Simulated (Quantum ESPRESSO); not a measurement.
## Carriers in GaN (2H polytype, cell built by hand)

How do electrons and holes move in GaN (2H polytype, cell built by hand)? Find the band edges, their curvature and the transport coefficients against doping.

Main program and level: Quantum ESPRESSO 7.5; DFT PBEsol, scalar-relativistic, plane waves, GBRV ultrasoft pseudopotentials.

**Measured values to reproduce.**

For GaN, wurtzite (bulk w-GaN, literature), “Vacancy defect in bulk and at (10overline10) surface of GaN: A combined first-principles theoretical and experimental analysis” (2017, arxiv:1710.05670) quotes earlier work: lattice constant a (a, Expt. column of Table I) 3.189 Å; lattice constant c (c, Expt. column of Table I) 5.186 Å.

For GaN, wurtzite (bulk crystal), “Thermoelectric Properties of GaN with Carrier Concentration Modulation: An Experimental and Theoretical Investigation” (2020, arxiv:2008.11387) quotes earlier work: band gap (direct gap at Gamma, literature experimental value) 3.4 eV [Rounded literature gap quoted in passing in the theory part; sample, method and …].

“Studying electronic properties in GaN without electrical contacts using γ-γ vs e−-γ Perturbed Angular Correlations” (2019, pmc:6823545) quotes from earlier work for GaN, wurtzite (bulk crystal): effective mass (electron, conduction band minimum, earlier experiment) 0.2 m_e [Cited literature value; slight anisotropy neglected; sample and temperature not stated].

This is a report of a sequence of runs, with most program output left out.

## Step 1: The structure

Symmetry: P6_3mc, No. 186, hexagonal system. Conventional cell: a = 3.189 Å, b = 3.189 Å, c = 5.208 Å, α = 90.00°, β = 90.00°, γ = 120.00°. Ga has 4 N at 1.95 Å nearest. Nearest to N lie 4 Ga at 1.95 Å. Farther neighbours and most contacts between anions are not listed.

Structure file:

```cif
data_structure
_symmetry_space_group_name_H-M 'P6_3mc'
_symmetry_Int_Tables_number 186
_cell_length_a 3.1890
_cell_length_b 3.1890
_cell_length_c 5.2076
_cell_angle_alpha 90.000
_cell_angle_beta 90.000
_cell_angle_gamma 120.000
_cell_volume 45.86
loop_
_atom_site_label
_atom_site_type_symbol
_atom_site_symmetry_multiplicity
_atom_site_Wyckoff_symbol
_atom_site_fract_x
_atom_site_fract_y
_atom_site_fract_z
_atom_site_occupancy
Ga1 Ga 2 b 0.33333 0.66667 0.00000 1
N1 N 2 b 0.33333 0.66667 0.37500 1
```

## Step 2: A first look on a coarse mesh

A cheap first run: it tells metal from semiconductor and sets the mesh and the occupations of what follows.

File probe.in:

```
&CONTROL
  calculation = 'scf'
  prefix      = 'x'
  outdir      = './tmp'
  pseudo_dir  = './pseudo'
  tprnfor     = .true.
  tstress     = .true.
  verbosity   = 'high'
/
&SYSTEM
  ibrav       = 0
  nat         = 4
  ntyp        = 2
  ecutwfc     = 45.0
  ecutrho     = 270.0
  occupations = 'smearing'
  smearing    = 'gaussian'
  degauss     = 0.01
/
&ELECTRONS
  conv_thr         = 1.0d-07
  mixing_beta      = 0.7
  electron_maxstep = 100
/
ATOMIC_SPECIES
 Ga     69.7230  Ga.upf
 N      14.0070  N.upf
CELL_PARAMETERS angstrom
     3.189000000    0.000000000    0.000000000
    -1.594500000    2.761755000    0.000000000
     0.000000000    0.000000000    5.207615000
ATOMIC_POSITIONS crystal
 Ga     0.333333000   0.666667000   0.000000000
 Ga     0.666667000   0.333333000   0.500000000
 N      0.333333000   0.666667000   0.375000000
 N      0.666667000   0.333333000   0.875000000
K_POINTS automatic
 6 6 4 0 0 0
```

Run with:

```console
OMP_NUM_THREADS=1 mpirun -n 4 pw.x -nk 4 -in probe.in > probe.out
```

Elapsed: 8.9 s, on 4 MPI ranks of Intel Xeon at 2.70GHz, shared host; peak memory 0.08 GiB.

A gap read on the k-mesh alone can miss the band edges.

Numbers from this step:

| Quantity | Value |
| --- | --- |
| free energy | -11841.5687 eV |
| energy per atom | -2960.3922 eV |
| volume per atom | 11.47 Å³ |
| pressure | -1.76 GPa |
| gap on the ground-state mesh | 1.824 eV |

Force by atom:

| atom | x (eV/Å) | y (eV/Å) | z (eV/Å) | size |
| --- | --- | --- | --- | --- |
| Ga1 | 0.0000 | 0.0000 | -0.0760 | 0.0760 |
| Ga2 | 0.0000 | 0.0000 | -0.0760 | 0.0760 |
| N3 | 0.0000 | 0.0000 | 0.0760 | 0.0760 |
| N4 | 0.0000 | 0.0000 | 0.0760 | 0.0760 |

The cell starts stretched (-1.8 GPa), and the mesh shows a gap of 1.82 eV.

## Step 3: Relaxation

Band edges move by tens of meV for each per cent of volume, so cell and ions are relaxed before anything is read from the bands.

File relax.in:

```
&CONTROL
  calculation   = 'vc-relax'
  prefix        = 'x'
  outdir        = './tmp'
  pseudo_dir    = './pseudo'
  tprnfor       = .true.
  tstress       = .true.
  forc_conv_thr = 2.0d-05
  etot_conv_thr = 1.0d-07
  nstep         = 40
/
&SYSTEM
  ibrav       = 0
  nat         = 4
  ntyp        = 2
  ecutwfc     = 45.0
  ecutrho     = 270.0
  occupations = 'fixed'
  nbnd        = 26
/
&ELECTRONS
  conv_thr         = 1.0d-11
  mixing_beta      = 0.7
  electron_maxstep = 100
/
&IONS
/
&CELL
  press_conv_thr = 0.1
/
ATOMIC_SPECIES
 Ga     69.7230  Ga.upf
 N      14.0070  N.upf
CELL_PARAMETERS angstrom
     3.189000000    0.000000000    0.000000000
    -1.594500000    2.761755000    0.000000000
     0.000000000    0.000000000    5.207615000
ATOMIC_POSITIONS crystal
 Ga     0.333333000   0.666667000   0.000000000
 Ga     0.666667000   0.333333000   0.500000000
 N      0.333333000   0.666667000   0.375000000
 N      0.666667000   0.333333000   0.875000000
K_POINTS automatic
 9 9 6 0 0 0
```

Run with:

```console
OMP_NUM_THREADS=1 mpirun -n 4 pw.x -nk 4 -in relax.in > relax.out
```

The job ended after 71 s (4 MPI ranks; peak memory 0.09 GiB).

Relaxation path:

| step | energy less that of the first step (eV) | largest force (eV/Å) | volume (Å³) |
| --- | --- | --- | --- |
| 1 | 0.0000 | 0.0761 | 45.86 |
| 2 | -0.0029 | 0.0377 | 45.43 |
| 3 | -0.0031 | 0.0228 | 45.41 |
| 4 | -0.0032 | 0.0076 | 45.41 |
| 5 | -0.0032 | 0.0006 | 45.42 |
| 6 | -0.0032 | 0.0001 | 45.42 |
| 7 | -0.0008 | 0.0001 | 45.42 |

| conventional cell, symmetrised | before | after | change |
| --- | --- | --- | --- |
| a (Å) | 3.189 | 3.181 | -0.2 % |
| b (Å) | 3.189 | 3.181 | -0.2 % |
| c (Å) | 5.208 | 5.183 | -0.5 % |
| volume (Å³/atom) | 11.47 | 11.36 | -1.0 % |

This step gave:

- free energy: -11841.5743 eV
- energy per atom: -2960.3936 eV
- volume per atom: 11.36 Å³
- pressure: -0.02167 GPa
- gap on the ground-state mesh: 1.905 eV

The cell shrank by 1.0 % in volume.

## Step 4: Ground state

The self-consistent density of the unstrained cell, on which its band runs build.

File scf.in:

```
&CONTROL
  calculation = 'scf'
  prefix      = 'x'
  outdir      = './tmp'
  pseudo_dir  = './pseudo'
  tprnfor     = .true.
  tstress     = .true.
/
&SYSTEM
  ibrav       = 0
  nat         = 4
  ntyp        = 2
  ecutwfc     = 45.0
  ecutrho     = 270.0
  occupations = 'fixed'
  nbnd        = 26
/
&ELECTRONS
  conv_thr         = 1.0d-12
  mixing_beta      = 0.7
  electron_maxstep = 100
/
ATOMIC_SPECIES
 Ga     69.7230  Ga.upf
 N      14.0070  N.upf
CELL_PARAMETERS angstrom
     3.181046653    0.000000000    0.000000000
    -1.590523326    2.754867212    0.000000000
     0.000000000    0.000000000    5.183039764
ATOMIC_POSITIONS crystal
 Ga     0.333333333   0.666666667  -0.000796120
 Ga     0.666666667   0.333333333   0.499203880
 N      0.333333333   0.666666667   0.375796119
 N      0.666666667   0.333333333   0.875796120
K_POINTS automatic
 9 9 6 0 0 0
```

Run with:

```console
OMP_NUM_THREADS=1 mpirun -n 4 pw.x -nk 4 -in scf.in > scf.out
```

Wall time 20 s (4 MPI ranks); peak memory 0.09 GiB.

Numbers from this step:

| Quantity | Value |
| --- | --- |
| free energy | -11841.5742 eV |

At this level the gap is 1.91 eV on the k-mesh of the self-consistent run, which can miss the band edges.

## Step 5: Bands over the whole zone

Transport needs the bands over the whole zone. They are solved at fixed density on 18×18×8 points, with empty bands.

nscf.in, as its differences from scf.in of step 4:

```diff
@@ -1,3 +1,4 @@
 &CONTROL
-  calculation = 'scf'
+  verbosity = 'high'
+  calculation = 'nscf'
   prefix      = 'x'
@@ -5,6 +6,5 @@
   pseudo_dir  = './pseudo'
-  tprnfor     = .true.
-  tstress     = .true.
 /
 &SYSTEM
+  nbnd = 34
   ibrav       = 0
@@ -15,5 +15,6 @@
   occupations = 'fixed'
-  nbnd        = 26
 /
 &ELECTRONS
+  diago_full_acc = .true.
+  diago_thr_init = 1.0d-9
   conv_thr         = 1.0d-12
@@ -35,2 +36,2 @@
 K_POINTS automatic
- 9 9 6 0 0 0
+ 18 18 8 0 0 0
```

Run with:

```console
OMP_NUM_THREADS=1 mpirun -n 4 pw.x -nk 4 -in nscf.in > nscf.out
```

It took 34 s on 4 MPI ranks; peak memory 0.08 GiB.

This step gave:

* gap on the band mesh: 1.905 eV

## Step 6: Bands along a path

Eigenvalues along a path through the zone show the dispersion between the points of the mesh.

A path through the symmetry points, for the eye.

bands.in, as its differences from nscf.in of step 5:

```diff
@@ -2,3 +2,3 @@
   verbosity = 'high'
-  calculation = 'nscf'
+  calculation = 'bands'
   prefix      = 'x'
@@ -35,3 +35,12 @@
  N      0.666666667   0.333333333   0.875796120
-K_POINTS automatic
- 18 18 8 0 0 0
+K_POINTS crystal
+ 75
+   0.000000000  0.000000000  0.000000000 1
+   0.062500000  0.000000000  0.000000000 1
+   0.125000000  0.000000000  0.000000000 1
+   0.187500000  0.000000000  0.000000000 1
+   0.250000000  0.000000000  0.000000000 1
+   0.312500000  0.000000000  0.000000000 1
+   0.375000000  0.000000000  0.000000000 1
+   0.437500000  0.000000000  0.000000000 1
+      [... 67 more points cut here ...]
```

Run with:

```console
OMP_NUM_THREADS=1 mpirun -n 4 pw.x -nk 4 -in bands.in > bands.out
```

Elapsed: 15 s, on 4 MPI ranks; peak memory 0.09 GiB.

The electronic bands at the labelled points (eV, zero at the Fermi or highest occupied level of the dense run; v1 is the highest filled band, c1 the lowest empty one):

| point | v4 | v3 | v2 | v1 | c1 | c2 | c3 |
| --- | --- | --- | --- | --- | --- | --- | --- |
| Γ | -1.05 | -0.04 | 0.00 | 0.00 | 1.91 | 4.22 | 9.12 |
| halfway | -2.89 | -2.02 | -0.73 | -0.51 | 4.26 | 5.88 | 7.29 |
| M | -4.28 | -2.79 | -2.26 | -1.02 | 4.95 | 5.52 | 5.95 |
| halfway | -4.30 | -3.60 | -2.42 | -1.92 | 5.48 | 6.54 | 6.59 |
| K | -5.39 | -3.04 | -3.04 | -2.78 | 5.00 | 7.80 | 7.80 |
| halfway | -3.71 | -2.44 | -1.05 | -0.92 | 4.91 | 6.84 | 7.19 |
| Γ | -1.05 | -0.04 | 0.00 | 0.00 | 1.91 | 4.22 | 9.12 |
| halfway | -0.90 | -0.90 | -0.16 | -0.16 | 3.10 | 4.33 | 8.73 |
| A | -0.54 | -0.54 | -0.54 | -0.54 | 4.23 | 4.23 | 8.39 |
| halfway | -2.12 | -2.12 | -1.31 | -1.31 | 5.18 | 5.18 | 7.59 |
| L | -1.98 | -1.98 | -1.93 | -1.93 | 4.31 | 4.31 | 7.71 |
| halfway | -3.26 | -3.26 | -1.62 | -1.62 | 5.28 | 5.28 | 8.04 |
| H | -4.28 | -4.28 | -1.51 | -1.51 | 6.36 | 6.36 | 7.21 |
| halfway | -2.16 | -2.16 | -1.85 | -1.85 | 5.60 | 5.60 | 7.62 |
| A | -0.54 | -0.54 | -0.54 | -0.54 | 4.23 | 4.23 | 8.39 |
| jump to L | -1.98 | -1.98 | -1.93 | -1.93 | 4.31 | 4.31 | 7.71 |
| halfway | -3.35 | -2.56 | -1.73 | -1.32 | 4.22 | 4.99 | 7.51 |
| M | -4.28 | -2.79 | -2.26 | -1.02 | 4.95 | 5.52 | 5.95 |
| jump to H | -4.28 | -4.28 | -1.51 | -1.51 | 6.36 | 6.36 | 7.21 |
| halfway | -5.08 | -3.29 | -2.23 | -2.23 | 5.76 | 7.15 | 7.15 |
| K | -5.39 | -3.04 | -3.04 | -2.78 | 5.00 | 7.80 | 7.80 |

On this path the gap is direct, 1.91 eV, with the valence top at Γ and the conduction bottom at Γ.

## Step 7: Effective masses

Central differences along 13 directions give the curvature at each extremum. Two step lengths are used, which the caption names.

Changes to bands.in since step 6:

```diff
@@ -36,11 +36,11 @@
 K_POINTS crystal
- 75
+ 106
    0.000000000  0.000000000  0.000000000 1
-   0.062500000  0.000000000  0.000000000 1
-   0.125000000  0.000000000  0.000000000 1
-   0.187500000  0.000000000  0.000000000 1
-   0.250000000  0.000000000  0.000000000 1
-   0.312500000  0.000000000  0.000000000 1
-   0.375000000  0.000000000  0.000000000 1
-   0.437500000  0.000000000  0.000000000 1
-      [... 67 more points cut here ...]
+   0.004050234 -0.002025117  0.000000000 1
+   0.000000000  0.003507606  0.000000000 1
+   0.000000000  0.000000000  0.006599251 1
+   0.002863948  0.001048278  0.000000000 1
+   0.002863948 -0.003912226  0.000000000 1
+   0.002863948 -0.001431974  0.004666375 1
+   0.002863948 -0.001431974 -0.004666375 1
+      [... 98 more points cut here ...]
```

The job ended after 15 s (4 MPI ranks; peak memory 0.09 GiB).

This step gave:

| Item | Value |
| --- | --- |
| gap | 1.905 eV |
| least direct gap at the extrema | 1.905 eV |

Principal masses from central differences at 0.008 and 0.03 1/Å; none where several bands meet, where no mass tensor could be fitted or where the gap at the point is too small for a parabola; 0.04 and 0.08 1/Å away from Γ, extrapolated to zero step, since the plane-wave count jumps with k. Band extrema:

| band | point | k1 | k2 | k3 | valleys in the zone | degeneracy | E - E_VBM (eV) | direct gap there (eV) | m1 (m_e) | m2 (m_e) | m3 (m_e) | DOS mass of one valley (m_e) | conductivity mass (m_e) | non-parabolicity (1/eV) |
| --- | --- | --- | --- | --- | --- | --- | --- | --- | --- | --- | --- | --- | --- | --- |
| conduction | Γ | 0 | 0 | 0 | 1 | 1 | 1.905 | 1.905 | 0.158 | 0.175 | 0.175 | 0.169 | 0.169 | - |
| valence | Γ | 0 | 0 | 0 | 1 | 2 | 0 | 1.905 | - | - | - | - | - | - |

Cartesian directions of the cell. Directional masses, by row:

| band | point | branch from the edge | offset from the edge (eV) | m along 100 (m_e) | m along 010 (m_e) | m along 001 (m_e) | m along 110 (m_e) | m along 101 (m_e) | m along 011 (m_e) | m along 111 (m_e) |
| --- | --- | --- | --- | --- | --- | --- | --- | --- | --- | --- |
| conduction | Γ | 1 | 0 | 0.175 | 0.175 | 0.158 | 0.175 | 0.166 | 0.166 | 0.169 |
| valence | Γ | 1 | 0 | 2.17 | 2.19 | 2.06 | 2.18 | 2.12 | 2.12 | 2.14 |
| valence | Γ | 2 | 0 | 0.17 | 0.17 | 2.06 | 0.17 | 0.317 | 0.317 | 0.246 |
| valence | Γ | 3 | 0.0448 | 1.2 | 1.19 | 0.14 | 1.19 | 0.252 | 0.252 | 0.346 |

Band alignment, in eV, zero at the valence-band maximum:

|  | energy (eV) |
| --- | --- |
| conduction Γ | 1.91 |
| valence Γ | 0.00 |
| valence Γ | 0.00 |
| valence Γ | -0.04 |

The refined gap is 1.905 eV, within a few meV of the value on the ground-state mesh.

(Part 1 of 2 ends here.)

[Launcher and loader lines and one remark on files are left out of these logs.]

[Logs are printed without paths, hosts, clocks, repeated set-up lines and the standing remarks that a program may print on its own settings, such as how far it seeks lower states.]

[Hosts, paths, dates, database ids (printed as entryN), source tags and the programs' standing remarks are cut or masked in the printed files.]
